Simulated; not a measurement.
# Charge state −1 of Cs_i (4-fold void) in CsBr (Pm-3m), part 2 of 2

How does the lattice of CsBr (Pm-3m) respond to Cs_i (4-fold void) at charge −1, and which states lie at the filling edge? The model is a cell of 54 host atoms with 1 Cs put in.

Plane-wave PAW DFT, PBEsol; relaxation and single points of a defect supercell at fixed charge in a uniform background.

So far: The structure; Relaxing the atoms, PBEsol.

### Step 3. Single point

Level of this step: plane-wave PAW DFT, PBEsol; single point of a charged defect supercell on the structure relaxed with PBEsol; PAW set soft_1.

Defect states can disperse in a cell of this size, so the energy is taken again at a 2×2×2 shifted mesh, on the relaxed structure. This run also reports how far each state near the gap is spread, and the spin density at the nuclei.

The sampling is now a 2×2×2 shifted mesh.

qm1_M2.point/input.yaml

```yaml
crystal:
  checkpoint: "../qm1_M2.relax.run"
  host: checkpoint
total_charge: -1
basis:
  ecutwfc: 420
  xc_grid: 2
hamiltonian:
  xc: pbesol
  pseudopotentials: { kind: paw, paw: { folder: soft_1 }, xc_functional: pbe }
kpoints:
  mp_grid: { grid: [2, 2, 2], shift: [0.5, 0.5, 0.5] }
magnetization:
  spin_polarized: true
  initial_magnetization: 2
  spin_locking: { lock_magnetization: hard }
scf:
  occupations: { method: fermi_dirac, width: 0.01 }
  max_iter: 100
output:
  forces: true
  eigenvalues: true
  charged_corrections:
    epsilon: 2.98
    static_epsilon: 12.13
    defect_position: [0.666667, 0.166667, 0.75]
  eigenstates: { localisation: true }
  populations: true
  efg: {}
checkpoint:
  read: "../qm1_M2.relax.run"
  write: "../qm1_M2.point.run"
  compress: false
  write_wavefunctions: false
  write_every: 100000
```

Command:

```bash
$ dft run input.yaml --threads 4 --pin off --max-ram 15073MiB --backend cpu --events-out ev --progress --plain --runs-dir out
```

Numbers of over 12 decimals in the logs are rounded to 6 here.

The log of the run:

```text
[...]
crystal.checkpoint: the structure is that of <dir>, a `relax` run, at its step 22: its result, under pbesol at a charge of -1 e; 55 atoms read, 0 with a starting moment; crystal.structure_sha256 for this input is
Cs: output.efg is read without spin–orbit coupling, which moves field gradients at and beside such atoms by some per cent and up to a factor of two; PAW files take it under magnetization.noncollinear and magnetization.spin_orbit
[...]
Crystal: 55 atoms, lattice volume = 2061.928 Å³
Basis set: ecut = 420 eV, 40339 PW (Γ), exchange–correlation on 180×180×180 points (8 copies of the dense FFT grid, shifted against one another)
Bands: 277, of which v1, the nominal top of the filled ones, is band 221 counted from 1 (220 counted from 0)
Symmetry: 1 space group operations
[...]
k-points: 4 of 8 (time reversal used)
[...]
Stability of the state it starts from, as read at its close in the collinear treatment: not read negative (Ritz values of 1 − χ₀K, real part plus size of imaginary part, from 1.1 to 1.6, by its mixing steps under no symmetry); [...]
Starting moments: Σ|m| = 2 μB on 55 of 55 sites; this step starts from the density that it was given
[...]
iter 1 solved again at ethr=4.03e-7 eV; its pass at ethr=3.10e-3 eV (dr2=1.78e-3 eV) is discarded
[...]
SCF iter   7: F=-230375.418830 eV  HF=-230375.418830 eV  |F-HF|=4.98e-9  |Δ(HF+E_count)|=   1.19e-8  Δρ=1.89e-7 (↑1.89e-7 ↓1.38e-7)  dr2=8.36e-9  dr2_m=1.48e-10  M=2.000 μB ∫|m|=2.055 μB  ethr=1.06e-11  ⟨swp⟩=3.5  Hψ=5352  notcnv=0
SCF 1 converged in 7 iterations: F = -230375.418830 eV  dr2 = 8.36e-9
[...]
SCF converged after 7 iterations
[...]
Magnetization: 2.0000 μB (222.0000 up, 220.0000 down)
Absolute magnetization: 2.0532 μB (∫|ρ↑−ρ↓|, with the PAW one-centre terms)
[...]
Per-site moments (μB) at R_I (Å): [(0.00285768, 1.367374), (0.00176364, 1.450837), (0.00408358, 1.428951), [... 52 left out ...]
Free energy (F): -230375.418830 eV
[...]
Internal energy: -230375.418828 eV  (E = F + TS)
E sigma→0 (E₀):  -230375.418829 eV
Entropy (-TS):   -0.000002 eV (-0.000 meV/atom)
Fermi energy:    8.330271 (↑ 8.354140, ↓ 6.031410) eV
[...]
--- Forces (eV/Å), atoms counted from 1 ---
  atom   1  Cs     0.00237006    -0.00671471     0.00289607
  atom   2  Br    -0.00041085     0.00347019    -0.00045205
  [... 2 atoms left out ...]
  atom   5  Cs    -0.00056396    -0.00070630     0.00240750
  [... 16 atoms left out ...]
  atom  22  Br     0.00164497     0.01400115     0.00179429
  [... 1 atom left out ...]
  atom  24  Br    -0.00666681    -0.00073503     0.00052415
  [... 12 atoms left out ...]
  atom  37  Cs     0.00280039    -0.00023165    -0.00063616
  [... 2 atoms left out ...]
  atom  40  Br     0.00014340    -0.00012636    -0.00607663
  atom  41  Cs    -0.00923916    -0.00787936    -0.00888067
  atom  42  Br    -0.00699905     0.00235607    -0.00661965
  atom  43  Cs     0.00247050    -0.00289530    -0.00532035
  [... 3 atoms left out ...]
  atom  47  Cs    -0.00903650    -0.01195246    -0.00959075
  [... 7 atoms left out ...]
  atom  55  Cs     0.01923411     0.01281034     0.01818961
  max |Σ_I F_I| component: 2.82e-5 eV/Å
--- PAW observables at the nuclei: V_zz in 10²¹ V/m², potentials from the cell's mean, atoms counted from 1 ---
  [... 8 lines on atoms farther from the defect left out ...]
  atom   5  Cs V_zz =    +2.053586   η = 0.7107   by run symmetry: allowed
            electrostatic potential = -9375.206085 V   contact ρ = 2042339.753366 e/Å³   contact ρ_s (e/Å³): all electrons +2.370149, valence +2.334694
  [... 32 lines on atoms farther from the defect left out ...]
  atom  22  Br V_zz =    +1.170868   η = 0.0086   by run symmetry: allowed
[...]
atom  24  Br V_zz =    +2.202056   η = 0.8814   by run symmetry: allowed
[...]
atom  37  Cs V_zz =    +2.109721   η = 0.6755   by run symmetry: allowed
[...]
atom  40  Br V_zz =    +2.199126   η = 0.9161   by run symmetry: allowed
[...]
atom  41  Cs V_zz =    -3.648300   η = 0.8370   by run symmetry: allowed
[...]
atom  42  Br V_zz =    -4.618373   η = 0.2210   by run symmetry: allowed
[...]
atom  43  Cs V_zz =    +2.273078   η = 0.4558   by run symmetry: allowed
[...]
atom  47  Cs V_zz =   +13.664138   η = 0.0554   by run symmetry: allowed
[...]
atom  55  Cs V_zz =   +12.833561   η = 0.0456   by run symmetry: allowed
[...]
--- Charged-cell corrections in eV (Makov–Payne, q = -1.000 e, ε = 2.980 of the electrons, 12.130 with the ions) ---
[...]
E_corr1          = +0.538583  (monopole, q²α_M/2εL)
  F Makov-Payne    = n/a  (the rows are of the electrons' constant alone; dft place-levels tells what screens the charge)
[...]
--- Band table (eV; the first three rows and the last of 8) ---
[...]
[... further k-points left out ...]
--- Löwdin populations: 55 sites ---
  site symbol       q [e]    m [muB]
     0     Cs      8.2572     0.0081
     1     Br      7.6695     0.0019
  [... 2 atoms left out ...]
     4     Cs      8.2855     0.0508
  [... 16 atoms left out ...]
    21     Br      7.6632     0.0056
  [... 1 atom left out ...]
    23     Br      7.6636     0.0071
  [... 12 atoms left out ...]
    36     Cs      8.2865     0.0523
  [... 2 atoms left out ...]
    39     Br      7.6635     0.0070
    40     Cs      8.2801     0.0866
    41     Br      7.6717     0.0072
    42     Cs      8.2553     0.0206
  [... 3 atoms left out ...]
    46     Cs      8.2338     0.0535
  [... 7 atoms left out ...]
    54     Cs      8.2517     0.0825
  spilling = 0.008504 (of n_electrons = 442.000000)
```

Wall time 6 min (4 threads of Arm Neoverse V2, shared host); peak memory 10 GiB; 24 min of CPU time.

The column dr2 measures how far the density is from self-consistency, as an energy; F and HF (Harris–Foulkes) agree once it is small.

Under PBEsol at a 2×2×2 shifted mesh the largest force component on this structure is 0.02 eV/Å.

From eigenstates.tsv, first k-point; energies on the run's zero. The participation number counts the atoms that a state is spread over, of 55; bands count from 0.

```csv
spin,band,energy (eV),occupation,participation,largest share on,share
down,214,3.369,1.00,21.7,Br24,0.07
down,215,3.386,1.00,20.0,Br6,0.09
down,216,3.465,1.00,8.0,Br28,0.25
down,217,3.518,1.00,6.7,Br10,0.22
down,218,3.548,1.00,5.9,Br42,0.30
down,219,3.645,1.00,5.9,Br6,0.23
down,220,8.416,0.00,50.0,Cs41,0.04
down,221,8.540,0.00,47.5,Cs21,0.04
down,222,8.543,0.00,42.6,Cs53,0.05
down,223,8.711,0.00,32.0,Cs47,0.09
down,224,8.827,0.00,32.1,Cs41,0.09
up,216,3.455,1.00,8.4,Br28,0.24
up,217,3.509,1.00,6.7,Br10,0.22
up,218,3.537,1.00,6.1,Br42,0.29
up,219,3.637,1.00,5.9,Br6,0.23
up,220,8.152,1.00,22.0,Cs41,0.12
up,221,8.222,1.00,11.5,Cs55,0.19
up,222,8.463,0.00,38.1,Cs55,0.06
up,223,8.524,0.00,44.8,Cs47,0.04
up,224,8.621,0.00,35.0,Cs41,0.08
up,225,8.717,0.00,28.7,Cs53,0.10
up,226,8.731,0.00,34.5,Cs53,0.06
```

Under PBEsol at the first k-point of a 2×2×2 shifted mesh, the highest filled state is spin up, spread over 12 of 55 atoms, and the lowest empty one, 0.19 eV above it, is spin down, spread over 50 of 55 atoms.

Löwdin populations of the atoms near the centre, and their excess over far atoms of the same element, which can also hold differences between inequivalent host sites (the log counts sites from 0):

```csv
atom,distance from the centre (Å),electrons,excess
Cs55,0.88,8.252,-0.006
Br24,2.61,7.664,-0.005
Cs41,2.97,8.280,0.023
Br42,3.12,7.672,0.003
Cs37,3.77,8.287,0.029
Br22,3.79,7.663,-0.006
Cs43,3.83,8.255,-0.002
Cs47,3.86,8.234,-0.024
```

The largest moments in the atoms' spheres: Cs55 0.08, Cs47 0.07, Cs41 0.05, Cs53 0.03, Cs37 0.02, Cs5 0.02 μB.

Isotropic hyperfine couplings from the contact spin densities (Fermi contact term with core polarisation, no dipolar part), the largest:

```csv
atom,isotope,distance from the centre (Å),contact spin density (e/Å³),A (MHz)
Cs41,133Cs,2.97,4.49,196.6
Cs47,133Cs,3.86,4.39,192.2
Cs55,133Cs,0.88,4.21,184.0
Br54,79Br,4.99,1.47,122.5
Cs37,133Cs,3.77,2.43,106.4
Cs5,133Cs,4.77,2.37,103.7
Cs53,133Cs,5.97,2.24,98.2
Br34,79Br,6.05,0.973,81.0
Cs39,133Cs,5.86,1.53,66.9
Br24,79Br,2.61,0.798,66.4
```

### Step 4. What came out

```yaml
charge: −1
total_moment: 2.00 μB, locked in the input
energy_gained_in_the_first_finished_relaxation_of_this_state_as_set_up: 13.97 eV, from the start as set up
largest_displacement_from_the_places_given_at_the_start: 1.53 Å
neighbours_of_cs55: Br 3.14, Cs 3.29, Cs 3.30, Br 3.36, Br 3.36, Br 3.68 Å
highest_filled_state_at_the_first_k_point: spin up, spread over 12 of 55 atoms
lowest_empty_state_at_the_first_k_point: 0.19 eV above it, spin down, spread over 50 of 55 atoms
```

What this shows: At charge −1 the cell relaxes by 13.97 eV from its start (a figure that depends in part on that start) in its first finished relaxation; after the last one (PBEsol) atoms stand up to 1.53 Å from the places given at the start; at the first k-point the highest filled state is spread over 12 of 55 atoms and the lowest empty one lies 0.19 eV above it. The energy fell by 13.965 eV from the randomly displaced start; against the sites as typed, Cs47 ends farthest off, by 1.53 Å, once the mean shift is taken out. Cs55 ends 0.88 Å from where it was put, so the defect's name tells the start alone. Under PBEsol the spin or a carrier reads as spread out; as far as it is, those hyperfine couplings shrink as the cell grows and aren't those of a centre alone. Limits: PBEsol makes the gap too small and tends to spread out bound carriers; spin–orbit coupling, which can matter with heavy atoms, is left out.

[Logs are printed without paths, hosts, clocks, repeated set-up lines and the standing remarks that a program may print on its own settings, such as how far it seeks lower states.]

[Hosts, paths, dates, database ids (printed as entryN), source tags and the programs' standing remarks are cut or masked in the printed files.]

[A defect's name tells the site on which it was built; relaxed atoms can leave that site.]

[For some hosts the program warned that the k-mesh of the response run may be too coarse for force constants and the static dielectric constant; such warnings are not shown here.]
